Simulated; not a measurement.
# LiAl3 (Pm-3m): from the cell to its phonons, part 2 of 2

Wanted: vibrations and spectra of LiAl3 (Pm-3m); the cell is already relaxed. After the zone centre comes a 4×4×4 q mesh on a 12×12×12 k mesh.

DFT PBEsol, scalar-relativistic, plane waves, PAW; PAW set soft_1.

So far. Step 2 (Zone-centre response): Before it was imposed, the acoustic sum rule was missed by 1.3e-5 eV/Å². Small misses are needed for a sound result but don't prove that mesh and cutoff are converged. The lowest optical mode is real, 217 cm⁻¹.

## (3) Phonons on a q mesh (continued)

The phonon density of states has structure finer than the step of the table below, so its rows give means over 20 cm⁻¹, whole bins alone (the curve runs from 2.5 to 378 cm⁻¹). Peaks (cm⁻¹: height): 147.5: 0.0605, 182.5: 0.0649, 207.5: 0.129, 237.5: 0.0566, 287.5: 0.0300, 337.5: 0.0804, 357.5: 0.126.

Tetrahedra on a 16×16×16 mesh, mean over bins of 5 cm-1. Interpolated from a 4×4×4 q mesh. Table of phonon density of states by wavenumber; means over each step:

| wavenumber (cm⁻¹) | phonon density of states (1/cm⁻¹/cell) |
| --- | --- |
| 20 | 2.1e-4 |
| 40 | 0.00104 |
| 60 | 0.00264 |
| 80 | 0.00531 |
| 100 | 0.00944 |
| 120 | 0.0162 |
| 140 | 0.0371 |
| 160 | 0.0466 |
| 180 | 0.0552 |
| 200 | 0.0817 |
| 220 | 0.0717 |
| 240 | 0.0477 |
| 260 | 0.0258 |
| 280 | 0.0225 |
| 300 | 0.0201 |
| 320 | 0.00769 |
| 340 | 0.0529 |
| 360 | 0.0895 |

The partial phonon density of states has structure finer than the step of the table below, so its rows give means over 10 cm⁻¹, whole bins alone (the curve runs from -10 to 398 cm⁻¹). Peaks (cm⁻¹: height): Al 149.2: 0.0598, 208.2: 0.113, 359.7: 0.0228; Li 205.7: 0.0134, 339.2: 0.0579, 359.7: 0.0991.

Phonopy on the run's constants, 15x15x15 mesh, Gaussian sigma 2.9 cm-1. Interpolated from a 4×4×4 q mesh. Table of partial phonon density of states by wavenumber; means over each step; values in 1/cm⁻¹/cell:

| wavenumber (cm⁻¹) | Al | Li |
| --- | --- | --- |
| 0 | 7.2e-5 | 7.5e-6 |
| 10 | 5.3e-6 | 2.0e-7 |
| 20 | 2.2e-4 | 2.1e-5 |
| 30 | 5.8e-4 | 5.1e-5 |
| 40 | 8.7e-4 | 7.3e-5 |
| 50 | 0.00196 | 1.6e-4 |
| 60 | 0.00199 | 1.6e-4 |
| 70 | 0.00388 | 3.2e-4 |
| 80 | 0.00462 | 3.8e-4 |
| 90 | 0.00699 | 5.6e-4 |
| 100 | 0.00879 | 6.8e-4 |
| 110 | 0.0111 | 8.1e-4 |
| 120 | 0.0148 | 0.00103 |
| 130 | 0.0210 | 0.00125 |
| 140 | 0.0318 | 0.00140 |
| 150 | 0.0521 | 0.00135 |
| 160 | 0.0452 | 9.9e-4 |
| 170 | 0.0476 | 0.00119 |
| 180 | 0.0559 | 0.00212 |
| 190 | 0.0498 | 0.00211 |
| 200 | 0.0706 | 0.00731 |
| 210 | 0.106 | 0.00977 |
| 220 | 0.0622 | 0.00396 |
| 230 | 0.0423 | 0.00290 |
| 240 | 0.0465 | 0.00238 |
| 250 | 0.0365 | 0.00185 |
| 260 | 0.0242 | 0.00168 |
| 270 | 0.0162 | 0.00114 |
| 280 | 0.0219 | 9.5e-4 |
| 290 | 0.0267 | 5.2e-4 |
| 300 | 0.0197 | 2.3e-4 |
| 310 | 0.0111 | 1.8e-4 |
| 320 | 0.00526 | 4.7e-4 |
| 330 | 0.00371 | 0.0193 |
| 340 | 0.00642 | 0.0512 |
| 350 | 0.0117 | 0.0627 |
| 360 | 0.0204 | 0.0885 |
| 370 | 0.00821 | 0.0279 |
| 380 | 8.0e-4 | 0.00226 |
| 390 | 1.0e-6 | 4.5e-6 |

Harmonic thermodynamic functions per atom, from the density of states. Interpolated from a 4×4×4 q mesh. Thermodynamic functions, by row:

| T (K) | F_vib (meV/atom) | S (J/mol-atom/K) | C_V (J/mol-atom/K) |
| --- | --- | --- | --- |
| 0 | 44.57 | 0 | 0 |
| 50 | 44.48 | 0.848 | 2.736 |
| 100 | 43.01 | 5.27 | 10.84 |
| 200 | 31.88 | 15.96 | 19.37 |
| 300 | 10.75 | 24.44 | 22.18 |
| 400 | -18.11 | 31 | 23.32 |
| 500 | -53.06 | 36.27 | 23.88 |
| 600 | -92.98 | 40.65 | 24.2 |
| 700 | -137.1 | 44.4 | 24.39 |
| 800 | -184.8 | 47.66 | 24.52 |
| 900 | -235.8 | 50.56 | 24.61 |
| 1000 | -289.5 | 53.15 | 24.67 |

Harmonic mean-square displacement, third of the trace. Interpolated from a 4×4×4 q mesh. Mean square displacements, by row:

| T (K) | Li1 U_eq (Å²) | Al2 U_eq (Å²) | Al3 U_eq (Å²) | Al4 U_eq (Å²) |
| --- | --- | --- | --- | --- |
| 0 | 0.00792 | 0.00329 | 0.00329 | 0.00329 |
| 100 | 0.00864 | 0.00414 | 0.00414 | 0.00414 |
| 300 | 0.01458 | 0.009 | 0.009 | 0.009 |
| 600 | 0.02639 | 0.01726 | 0.01726 | 0.01726 |

Symmetry leaves 10 wavevectors to solve. The lowest mode among them, the acoustic zeros apart, lies at q = (0, 0, 0.25) and is real, 84.9 cm⁻¹.

## (4) Isotope substitution

An isotope changes the mass and not the force constants, so no new electronic calculation is needed; the shifts show which modes move this element.

The same force constants with the mass of Li changed from 6.940 to 6.015 u (phonopy, no LO-TO term). Both lists are sorted by frequency; levels can cross, so a row need not hold one and the same mode. Modes under 3 cm⁻¹ are left out. Isotope shifts, by row, the first 40 of 45 rows:

| q | rank | natural mass (cm⁻¹) | changed mass (cm⁻¹) |
| --- | --- | --- | --- |
| 0 0 0 | 4 | 216.8 | 216.8 |
| 0 0 0 | 5 | 216.8 | 216.8 |
| 0 0 0 | 6 | 216.8 | 216.8 |
| 0 0 0 | 7 | 265.2 | 267 |
| 0 0 0 | 8 | 265.2 | 267 |
| 0 0 0 | 9 | 265.2 | 267 |
| 0 0 0 | 10 | 367.7 | 390.3 |
| 0 0 0 | 11 | 367.7 | 390.3 |
| 0 0 0 | 12 | 367.7 | 390.3 |
| 0 0 0.25 | 1 | 84.91 | 85.33 |
| 0 0 0.25 | 2 | 84.91 | 85.33 |
| 0 0 0.25 | 3 | 137.7 | 138.2 |
| 0 0 0.25 | 4 | 209.3 | 209.7 |
| 0 0 0.25 | 5 | 209.3 | 209.7 |
| 0 0 0.25 | 6 | 210.8 | 210.8 |
| 0 0 0.25 | 7 | 255.6 | 257.4 |
| 0 0 0.25 | 8 | 266 | 267.5 |
| 0 0 0.25 | 9 | 266 | 267.5 |
| 0 0 0.25 | 10 | 353.3 | 375.5 |
| 0 0 0.25 | 11 | 361.2 | 383.4 |
| 0 0 0.25 | 12 | 361.2 | 383.4 |
| 0 0 -0.5 | 1 | 144.2 | 144.2 |
| 0 0 -0.5 | 2 | 144.2 | 144.2 |
| 0 0 -0.5 | 3 | 178.3 | 180 |
| 0 0 -0.5 | 4 | 178.3 | 180 |
| 0 0 -0.5 | 5 | 214.2 | 214.2 |
| 0 0 -0.5 | 6 | 218.8 | 218.8 |
| 0 0 -0.5 | 7 | 246.6 | 246.8 |
| 0 0 -0.5 | 8 | 274.6 | 274.6 |
| 0 0 -0.5 | 9 | 274.6 | 274.6 |
| 0 0 -0.5 | 10 | 333.8 | 358.3 |
| 0 0 -0.5 | 11 | 352.3 | 374.9 |
| 0 0 -0.5 | 12 | 352.3 | 374.9 |
| 0 0.25 0.25 | 1 | 104.3 | 104.9 |
| 0 0.25 0.25 | 2 | 124.9 | 125.4 |
| 0 0.25 0.25 | 3 | 184.2 | 184.3 |
| 0 0.25 0.25 | 4 | 191.4 | 191.4 |
| 0 0.25 0.25 | 5 | 210.8 | 210.8 |
| 0 0.25 0.25 | 6 | 219.5 | 220.7 |
| 0 0.25 0.25 | 7 | 225.4 | 226.8 |

A mode of this element alone would shift by +7.41 %. The highest zone-centre frequency without the field goes from 367.7 to 390.3 cm⁻¹ (+6.1 %). The product of the frequency ratios over all optical modes at Γ is 1.220; the product rule, (m/m′)^(3k/2) (M′/M)^(3/2) with k = 1 such atoms and M the mass of the cell, gives 1.220.

## (5) What came out

* space group (within 0.01 Å): Pm-3m
* volume per atom: 16.0 Å³
* electronic character: no gap on this mesh
* highest optical mode at the zone centre (no LO-TO term): 368 cm⁻¹
* lowest optical zone-centre mode: 217 cm⁻¹
* lowest mode on the q mesh (acoustic modes at Γ apart): 84.9 cm⁻¹
* highest frequency on the path or at a solved wavevector: 378 cm⁻¹
* zero-point energy per atom: 44.6 meV
* heat capacity at 300 K: 22.2 J/(mol atoms K)
* vibrational entropy at 300 K: 24.4 J/(mol atoms K)
* Debye temperature (second moment): 469 K
* imaginary modes on the 4×4×4 q mesh: none

The structure is a minimum as far as tested: no mode is imaginary at the 10 irreducible wavevectors of the 4×4×4 mesh, and the softest away from the acoustic zeros lies at 85 cm⁻¹. The optical modes at Γ span 217 to 368 cm⁻¹. The highest mode in this list at Γ, 367.7 cm⁻¹, is mostly motion of Li (81 % of the kinetic energy). With no gap, or one that is small against the smearing, the frequencies hang on the k mesh and the smearing, most of all near Kohn anomalies. The PAW files were made for PBE and serve the other functionals too. These are harmonic frequencies at zero temperature: anharmonic shifts, linewidths and thermal expansion are left out.

Cost of the run (DFPT phonons, PBEsol, LiAl3, 4 atoms, k-mesh 12×12×12, cutoff 420 eV, q-mesh 4×4×4): 8.1 min of wall time on 4 threads of Arm Neoverse V1, shared host.

[Hosts, paths, dates, database ids (printed as entryN), source tags and the programs' standing remarks are cut or masked in the printed files.]
